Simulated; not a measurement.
# Optical response of a layer of BiSb (model structure), part 2 of 2

A sheet has no bulk dielectric constant, so the results for BiSb (model structure) are given per area. The cell was made here by substitution or stacking, whether or not such a phase is known.

DFT, PBE, plane-wave PAW, default files, scalar-relativistic, independent-particle optical response without local fields.

So far: Starting point; Relaxation.

### 3. Ground state and bands

The self-consistent density comes first; it also tells whether there is a gap, which decides the occupations and the need for a Drude term.

This step: DFT, PBE, plane-wave PAW, default files, scalar-relativistic, ground state.

input.yaml reads:

```yaml
crystal:
  lattice:
    - [4.2434945339, 2.7e-09, 0.0]
    - [2.1217472646, 3.6749740685, 0.0]
    - [0.0, 0.0, 26.8661285731]
  atoms:
    - { symbol: Bi, position: [0.0, 0.0, 0.2924935331] }
    - { symbol: Sb, position: [0.6666666667, 0.6666666667, 0.3548726485] }
  periodic: [true, true, false]
kpoints:
  mp_grid: { grid: [7, 7, 1] }
  band_path:
    path:
      - [0.0, 0.0, 0.0]
      - [0.0, -0.5, 0.0]
      - [0.33333333, -0.33333333, 0.0]
      - [0.0, 0.0, 0.0]
    npoints: 20
scf:
  occupations: { method: fermi_dirac, width: 0.05 }
  n_extra_bands: 6
hamiltonian:
  xc: pbe
  pseudopotentials: { kind: paw }
output:
  forces: true
  stress: true
  populations: true
  write_bands: true
  write_density: true
  write_potential: true
  elf: true
  volumetric_format: npy
```

Run with:

```
> dft run input.yaml --threads 4 --pin off --max-ram 8192MiB --backend cpu --events-out ev --progress --plain --runs-dir out
```

Numbers of over 12 decimals in the logs are rounded to 6 here.

The program printed:

```text
[...]
Crystal: 2 atoms, lattice volume = 418.970 Å³
Basis set: ecut = 420 eV, 8159 PW (Γ), exchange–correlation on 60×60×360 points (8 copies of the dense FFT grid, shifted against one another)
Bands: 21, of which v1, the nominal top of the filled ones, is band 15 counted from 1 (14 counted from 0)
Symmetry: 6 space group operations
[...]
k-points: 8 of 49 (time reversal used)
[...]
SCF iter   1: F=—  HF=-18880.825226 eV  |F-HF|=—  |Δ(HF+E_count)|=         —  Δρ=7.10e-4  dr2=2.43e-2  ethr=1.77e-3  ⟨swp⟩=12.2  Hψ=1317  notcnv=0  defer=1
[...]
SCF iter   8: F=-18880.825339 eV  HF=-18880.825339 eV  |F-HF|=9.90e-9  |Δ(HF+E_count)|=   1.26e-7  Δρ=1.08e-6  dr2=5.33e-9  ethr=3.33e-10  ⟨swp⟩=26.9  Hψ=1732  notcnv=0
SCF 1 converged in 8 iterations: F = -18880.825339 eV  dr2 = 5.33e-9
[...]
NSCF: frozen V_eff on 61 k-points
SCF converged after 8 iterations
Free energy (F): -18880.825339 eV
[...]
Internal energy: -18880.825335 eV  (E = F + TS)
E sigma→0 (E₀):  -18880.825337 eV
Entropy (-TS):   -0.000004 eV (-0.002 meV/atom)
Fermi energy:    -4.012362 eV
[...]
--- Forces (eV/Å), atoms counted from 1 ---
  atom   1  Bi    -0.00000000    -0.00000000    -0.00376662
  atom   2  Sb     0.00000000     0.00000000     0.00376985
  max |Σ_I F_I| component: 3.23e-6 eV/Å
--- 2D stress c σ (N/m, compression-positive) ---
        0.000427      -0.000000       0.000000
        0.000000       0.000427       0.000000
        0.000000       0.000000       0.000000
  P = ½ c Tr σ = 0.0004 N/m
--- Band table (eV; the first three rows and the last of 8) ---
  k-point 0: bands = [... 11 lower, -11.6596, -5.1414, -4.5121, -4.5121, -3.5341, -1.8283, -1.8283, -0.6321, ... 2 higher]
  k-point 1: bands = [... 11 lower, -11.7054, -5.9567, -5.0896, -4.9095, -2.9007, -1.8273, -1.4843, -0.3632, ... 2 higher]
  k-point 2: bands = [... 11 lower, -11.9995, -7.1834, -5.5398, -5.2826, -3.3846, -1.4314, -1.1483, 0.1446, ... 2 higher]
  k-point 7: bands = [... 11 lower, -12.7961, -7.6408, -6.7172, -5.9872, -2.8372, -1.5699, -1.0172, 1.7357, ... 2 higher]
  the weakly bound empty levels are not read free of the cell's end (no_gap_told)
--- Löwdin populations: 2 sites ---
  site symbol       q [e]
     0     Bi     14.9594
     1     Sb     14.9692
  spilling = 0.002378 (of n_electrons = 30.000000)
```

Wall time 5.8 s (4 threads of Intel Xeon Platinum 8488C (Sapphire Rapids), shared host); peak memory 0.81 GiB.

Reading the cycles: dr2 is the Hartree energy of the density residual (eV), the measure of convergence; HF is the Harris–Foulkes estimate of the energy, which meets the free energy F at convergence.

This step gave:

* free energy: -18880.8253 eV
* Fermi energy: -4.012 eV
* gap by band count: 0.9780 eV
* electrons: 30
* symmetry operations: 6
* gap on the path: 0.9780 eV
* least direct gap on the path: 0.9780 eV

There is a gap, 0.98 eV on the path, so no carriers' term is needed.

Electronic bands along the path, in eV, zero at the Fermi level; v1 is the highest filled band, c1 the lowest empty one:

```tsv
point	v4	v3	v2	v1	c1	c2	c3	c4
Γ	-7.65	-1.13	-0.50	-0.50	0.48	2.18	2.18	3.38
halfway	-7.88	-2.95	-1.38	-1.16	0.67	2.63	2.82	4.01
M	-8.70	-3.48	-2.02	-1.96	1.04	1.87	2.89	4.51
halfway	-8.76	-3.52	-2.52	-2.03	1.50	2.19	2.58	4.92
K	-8.89	-3.77	-2.42	-2.28	1.01	2.81	2.84	5.85
halfway	-7.99	-2.96	-2.25	-1.12	1.46	2.06	2.91	4.25
Γ	-7.65	-1.13	-0.50	-0.50	0.48	2.18	2.18	3.38
```

The electronic bands as a text plot (rows in eV, shown from -8.5 to 4.5 only):

```
    4.2 |+  ++++++++++++                           ++++++++++++ +
    3.7 |++++++++++                                     +++++++++
    3.1 |++          +++++++++            +++++++++++++++      ++
    2.6 |    +++++++++++      +++++++++++++++            +++++
    2.1 |+++++++        +++++++++ ++         ++++++++++++++++++++
    1.5 |                       +++++        ++++++++++++++++
    1.0 |  ++++++++     ++++++++     ++++++++                ++
    0.4 |++        +++++                                       ++
   -0.1 |
   -0.7 |******                                             *****
   -1.2 |**************                          ****************
   -1.7 |     *     ***********             *****     *** ***
   -2.3 |      ***           ***************       ***  **
   -2.8 |         **                ***    *************
   -3.4 |           *****************       *****
   -3.9 |                            *******
   -4.4 |
   -5.0 |
   -5.5 |
   -6.1 |
   -6.6 |
   -7.1 |
   -7.7 |************                                 ***********
   -8.2 |            *****                      ******
         Γ                   M           K                      Γ
```

ELF in the ca plane at fractional y = 0.667, with atoms of Sb within 0.2 Å of it. It is the smooth field of the valence electrons, not physical close to the nuclei.

Ten even steps from '0' (0.00) to '9' (0.84), each cell a mean:
```
00000000000000012333456555688742100000000000
00000000000000000112454333579975210000000000
00000000000000000012343200259997410000000000
00000000000000000001343100158997420000000000
00000000000000000012343200369986410000000000
00000000000000000112455434579975210000000000
00000000000000012334456655677642000000000000
00000000000000134555445554432100000000000000
00000000000001245665444321100000000000000000
00000000000001245665444332100000000000000000
00000000000000134554445555543210000000000000
```
Atoms in or near the plane, at fractional coordinates: Sb at (0.35, 0.67).

Electrostatic potential energy in the ca plane at fractional y = 0.667, with atoms of Sb within 0.2 Å of it. With pseudopotentials it is smooth inside the atoms' cores, unlike the true potential.

Ten even steps from '0' (-28 eV) to '9' (0 eV), each cell a mean:
```
99999999999999999998887655789999999999999999
99999999999999999999985100268999999999999999
99999999999999999999872000037999999999999999
99999999999999999999861000027999999999999999
99999999999999999999972000038999999999999999
99999999999999999999986200268999999999999999
99999999999999999988888766789999999999999999
99999999999999999987778888999999999999999999
99999999999999999876678899999999999999999999
99999999999999999876678899999999999999999999
99999999999999999987778888899999999999999999
```
Atoms in or near the plane, at fractional coordinates: Sb at (0.35, 0.67).

### 4. Spectrum

The spectrum is a sum over vertical transitions between filled and empty bands at the fixed density, so many empty bands are needed.

This step: DFT, PBE, plane-wave PAW, default files, scalar-relativistic, independent-particle optical response without local fields.

input.yaml, the sections that differ from step 3:

```yaml
kpoints:
  mp_grid: { grid: [7, 7, 1] }
scf:
  occupations: { method: fixed }
output:
  optics:
    e_range: [0, 10]
    de: 0.05
    sigma: 0.15
    nscf_kmesh: { grid: [15, 15, 1] }
    bands: { spectra_wanted_up_to: 10 }
# crystal, hamiltonian: as in step 3
```

The program printed:

```text
[...]
Crystal: 2 atoms, lattice volume = 418.970 Å³
Basis set: ecut = 420 eV, 8159 PW (Γ)
Bands: 19, of which v1, the nominal top of the filled ones, is band 15 counted from 1 (14 counted from 0)
Symmetry: 6 space group operations
[...]
k-points: 8 of 49 (time reversal used)
[...]
SCF iter   1: F=—  HF=-18880.825176 eV  |F-HF|=—  |Δ(HF+E_count)|=         —  Δρ=7.00e-4  dr2=2.44e-2  ethr=1.77e-3  ⟨swp⟩=7.1  Hψ=818  notcnv=0  defer=14
[...]
SCF iter  11: F=-18880.825346 eV  HF=-18880.825346 eV  |F-HF|=4.37e-11  |Δ(HF+E_count)|=  1.09e-11  Δρ=1.07e-8  dr2=6.99e-13  ethr=1.00e-12  ⟨swp⟩=16.9  Hψ=913  notcnv=0
SCF 1 converged in 11 iterations: F = -18880.825346 eV  dr2 = 6.99e-13
[...]
output.optics: what the bands over the 55 summed would add to eps1, eps2 and the energy-loss function is held between a lower and an upper bound (7 Lanczos steps). eps1, eps2 and their loss function (loss_summed_bands) are given on every row as the summed bands alone make them. Along an axis, on a row where the two bounds hold the loss function to about 1 % of the greater of itself and 0.5 % of |1/eps|, its cell (loss_completed) is given, with the completed eps1 and eps2 that it is formed of (a cell that is left empty reads nan in the table and null in the record). The two bounds hold it so along every axis on all 201 rows up to 10.000 eV. [rest of the remark cut]
SCF converged after 11 iterations
Free energy (F): -18880.825346 eV
[...]
Internal energy: -18880.825346 eV  (E = F + TS)
E sigma→0 (E₀):  -18880.825346 eV
Fermi energy:    -4.512148 eV
[...]
--- Band table (eV; the first three rows and the last of 8) ---
  k-point 0: bands = [... 11 lower, -11.6596, -5.1414, -4.5121, -4.5121, -3.5341, -1.8283, -1.8283, -0.6341]
  k-point 1: bands = [... 11 lower, -11.7055, -5.9567, -5.0897, -4.9095, -2.9008, -1.8272 (-1.8272°), -1.4843, -0.3653]
  k-point 2: bands = [... 11 lower, -11.9995, -7.1834, -5.5398, -5.2826, -3.3846, -1.4314, -1.1483, 0.1438]
  k-point 7: bands = [... 11 lower, -12.7961, -7.6408, -6.7172, -5.9872, -2.8373, -1.5699, -1.0172, 1.7353]
  ° read free of the cell's end (the report's vacuum.weakly_bound_levels)
```

Wall time 33 s (4 threads); peak memory 1.6 GiB; 2.1 min of CPU time.

Read-outs, printed or worked out from the files:

```
static polarisability along x                         : 7.322 Å
onset (0.5 % absorbance, or the direct gap if higher) : 0.9780 eV
strongest absorbance peak                             : 3.180 eV
peak absorbance                                       : 19.06 %
least direct gap on the mesh                          : 0.9780 eV
bands summed                                          : 55
spectra valid up to                                   : 15.40 eV
program's estimate of the k-sum error in Im epsilon   : 0.06 %
electrons in the f-sum                                : 13.85
```

The absorbance of the free sheet, E ∥ x or y has structure finer than the step of the table below, so its rows give means over 0.5 eV, whole bins alone (the curve runs from 0 to 10 eV). Peaks (eV: height): 2.10: 17.2, 3.20: 19.0, 6.55: 5.78.

Absorbance of the free sheet, E ∥ x or y against photon energy; means over each step:

```tsv
photon energy (eV)	absorbance of the free sheet, E ∥ x or y (%)
0.5	0.00283
1.0	1.43
1.5	2.90
2.0	13.0
2.5	13.0
3.0	16.0
3.5	12.8
4.0	11.7
4.5	9.27
5.0	5.49
5.5	3.13
6.0	2.31
6.5	4.76
7.0	4.98
7.5	2.98
8.0	3.18
8.5	3.62
9.0	3.39
9.5	2.19
```

The Im polarisability per area, E ∥ x or y has structure finer than the step of the table below, so its rows give means over 0.25 eV, whole bins alone (the curve runs from 0 to 10 eV). Peaks (eV: height): 2.100: 15.8, 3.150: 11.8.

Im polarisability per area, E ∥ x or y against photon energy; means over each step:

```tsv
photon energy (eV)	Im polarisability per area, E ∥ x or y (Å)
0.50	3.8e-4
0.75	0.188
1.00	2.31
1.25	3.35
1.50	2.93
1.75	4.88
2.00	13.5
2.25	12.6
2.50	9.04
2.75	8.68
3.00	10.1
3.25	10.5
3.50	6.16
3.75	5.43
4.00	5.42
4.25	4.22
4.50	3.57
4.75	3.04
5.00	1.77
5.25	1.12
5.50	0.946
5.75	0.683
6.00	0.596
6.25	0.760
6.50	1.35
6.75	1.23
7.00	1.26
7.25	0.889
7.50	0.628
7.75	0.552
8.00	0.645
8.25	0.711
8.50	0.688
8.75	0.718
9.00	0.628
9.25	0.437
9.50	0.358
9.75	0.385
```

Table of Re polarisability per area, E ∥ x or y by photon energy:

photon energy (eV), Re polarisability per area, E ∥ x or y (Å) and a bar from the least value:
```
      0.0        7.3 ######################
      0.5        7.8 #######################
      1.0       10.3 ###########################
      1.5        9.2 #########################
      2.0       11.7 ##############################
      2.5        1.7 ###########
      3.0        2.0 ###########
      3.5       -4.0 
      4.0       -3.2 #
      4.5       -3.2 #
      5.0       -3.6 #
      5.5       -2.3 ###
      6.0       -1.4 #####
      6.5       -0.8 ######
      7.0       -1.3 #####
      7.5       -1.2 #####
      8.0       -0.8 ######
      8.5       -0.8 ######
      9.0       -1.0 ######
      9.5       -0.8 ######
     10.0       -0.7 ######
```

### 5. Static response with local fields

A static field by perturbation theory: the induced potential is included, and the Born charges come with it.

This step: DFT, PBE, plane-wave PAW, default files, scalar-relativistic, static field response by perturbation theory with local fields.

Changes to input.yaml since step 4:

```diff
@@ -16,8 +16,2 @@
   pseudopotentials: { kind: paw }
-output:
-  optics:
-    e_range: [0, 10]
-    de: 0.05
-    sigma: 0.15
-    nscf_kmesh: { grid: [15, 15, 1] }
-    bands: { spectra_wanted_up_to: 10 }
+dielectric: {}
```

The program printed:

```text
[...]
Crystal: 2 atoms, lattice volume = 418.970 Å³
Basis set: ecut = 420 eV, 8159 PW (Γ), exchange–correlation on 60×60×360 points (8 copies of the dense FFT grid, shifted against one another)
Bands: 19, of which v1, the nominal top of the filled ones, is band 15 counted from 1 (14 counted from 0)
Symmetry: 6 space group operations
k-points: 16 of 49 (irreducible under 2 space group operations, time reversal used)
[...]
SCF iter   1: F=—  HF=-18880.825118 eV  |F-HF|=—  |Δ(HF+E_count)|=         —  Δρ=6.99e-4  dr2=2.44e-2  ethr=1.77e-3  ⟨swp⟩=7.2  Hψ=1585  notcnv=0  defer=29
[...]
SCF iter  10: F=-18880.825339 eV  HF=-18880.825339 eV  |F-HF|=6.91e-11  |Δ(HF+E_count)|=  6.55e-10  Δρ=5.07e-8  dr2=8.69e-12  ethr=1.00e-12  ⟨swp⟩=18.3  Hψ=2045  notcnv=0
SCF 1 converged in 10 iterations: F = -18880.825339 eV  dr2 = 8.69e-12
[...]
DFPT response loops at Γ: preconditioner auto → none (the input reference at scf.mixing.eps_inf says where Resta's filter doesn't serve); β = 0.50; Broyden in place of MSR1
── the response to a field inside a basis, on 10×10×1 k-points: an SCF that follows is theirs, and a resumed run solves both again ──
Bands: 16, of which v1, the nominal top of the filled ones, is band 15 counted from 1 (14 counted from 0)
k-points: 30
[...]
Eigensolver: Dense (30 Hₖ)
SCF iter   1: F=—  HF=-18880.832234 eV  |F-HF|=—  |Δ(HF+E_count)|=         —  Δρ=1.13e-4  dr2=8.20e-5  ethr=1.00e-1
[...]
SCF iter   5: F=-18880.832224 eV  HF=-18880.832224 eV  |F-HF|=1.26e-8  |Δ(HF+E_count)|=   1.91e-7  Δρ=1.52e-6  dr2=1.15e-8  ethr=1.26e-9
SCF 1 converged in 5 iterations: F = -18880.832224 eV  dr2 = 1.15e-8
[...]
SCF converged after 10 iterations
Free energy (F): -18880.825339 eV
[...]
Internal energy: -18880.825339 eV  (E = F + TS)
E sigma→0 (E₀):  -18880.825339 eV
Fermi energy:    -4.512196 eV
[...]
--- Band table (eV; the first three rows and the last of 16) ---
  k-point 0: bands = [... 11 lower, -11.6597, -5.1415, -4.5122, -4.5122, -3.5342, -1.8283, -1.8283, -0.6338]
  k-point 1: bands = [... 11 lower, -11.7055, -5.9568, -5.0897, -4.9096, -2.9008, -1.8274 (-1.8273°), -1.4843, -0.3649]
  k-point 2: bands = [... 11 lower, -11.9996, -7.1834, -5.5399, -5.2827, -3.3847, -1.4315, -1.1483, 0.1435]
  k-point 15: bands = [... 11 lower, -12.7961, -7.6409, -6.7173, -5.9873, -2.8373, -1.5700, -1.0172, 1.7351]
  ° read free of the cell's end (the report's vacuum.weakly_bound_levels)
--- Dielectric response (ions clamped): 3 representative field directions + reference, inside a basis on a mesh of 100 k-points (Σ response iterations 15) ---
  ε∞ (high-frequency dielectric tensor):
        4.161707     0.000000    -0.000000
        0.000000     4.161707     0.000000
       -0.000000     0.000000     1.172700
  α∞ (the layer's polarisability for a field applied outside it; Å, Gaussian; ε∞ is over the cell's 26.866 Å):
        6.759535     0.000000    -0.000000
        0.000000     6.759535     0.000000
       -0.000000     0.000000     0.369221
  Born effective charges Z* (e; rows j = field, columns β = displacement):
    site 0:
         0.27473   -0.00000    0.00000
        -0.00000    0.27473    0.00000
        -0.00000    0.00000   -0.01380
    site 1:
        -0.27473    0.00000   -0.00000
         0.00000   -0.27473   -0.00000
         0.00000   -0.00000    0.01380
  Z* charge neutrality: 1.357e-3 e pre-enforcement
  solved inside a basis spanned on kpoints, on 10×10×1 k-points transformed towards the longest dipole: ε∞ is read to err by 1.4e-2, Z* by 1.7e-2 e (field_mesh: kpoints solves on kpoints); Z* is corrected for what the basis lacks
```

The job ended after 29 s (4 threads; peak memory 1.3 GiB).

This step gave:

| Quantity | Value |
| --- | --- |
| static polarisability along x | 6.760 Å |

Polarisability per area with local fields (Å):

```
6.76 0.00 0.00
0.00 6.76 0.00
0.00 0.00 0.37
```

Diagonal elements. Born, by row:

```tsv
atom	Z*xx (e)	Z*yy (e)	Z*zz (e)
Bi1	0.275	0.275	-0.014
Sb2	-0.275	-0.275	0.014
```

The principal values of the polarisability per area with local fields are 0.37, 6.76 and 6.76 Å.

### 6. Outcome

| Quantity | Value |
| --- | --- |
| gap on the path | 0.978 eV |
| least direct gap on the path | 0.978 eV |
| static polarisability along x | 7.32 Å |
| onset (0.5 % absorbance, or the direct gap if higher) | 0.978 eV |
| strongest absorbance peak | 3.18 eV |
| peak absorbance | 19.1 % |
| static polarisability along x (static response with local fields) | 6.76 Å |

At this level (PBE, independent particles) the BiSb sheet has a static in-plane polarisability of 7.32 Å (6.76 Å with local fields) and absorbs 15.0 % of green light at normal incidence. The gap on the path is direct, 0.98 eV. Lines 0.15 eV wide carry a tail of absorption under the direct gap, past the threshold already at 0.89 eV. In the base run the highest peak of the absorbance is 19.1 % of normally incident light, at 3.18 eV (E ∥ x, up to 10 eV). With local fields and the functional's kernel the static response is 6.76 against 7.32 for independent particles (-8 %). In the base spectrum excitons and phonon-assisted transitions are missing, and so are local fields; PBE gaps are as a rule too small, which pulls the onset down and the polarisability up, while the missing spin-orbit coupling works the other way with such heavy atoms. In the base run ε includes the program's bounded estimate of what the bands above those summed add. Spin-orbit coupling is left out although heavy atoms are present. In the base run the cell is 26.9 Å high, and the in-plane polarisability is (ε − 1) times that height over 4π; a run in another cell uses its own height.

[Logs are printed without paths, hosts, clocks, repeated set-up lines and the standing remarks that a program may print on its own settings, such as how far it seeks lower states.]

[Hosts, paths, dates, database ids (printed as entryN), source tags and the programs' standing remarks are cut or masked in the printed files.]
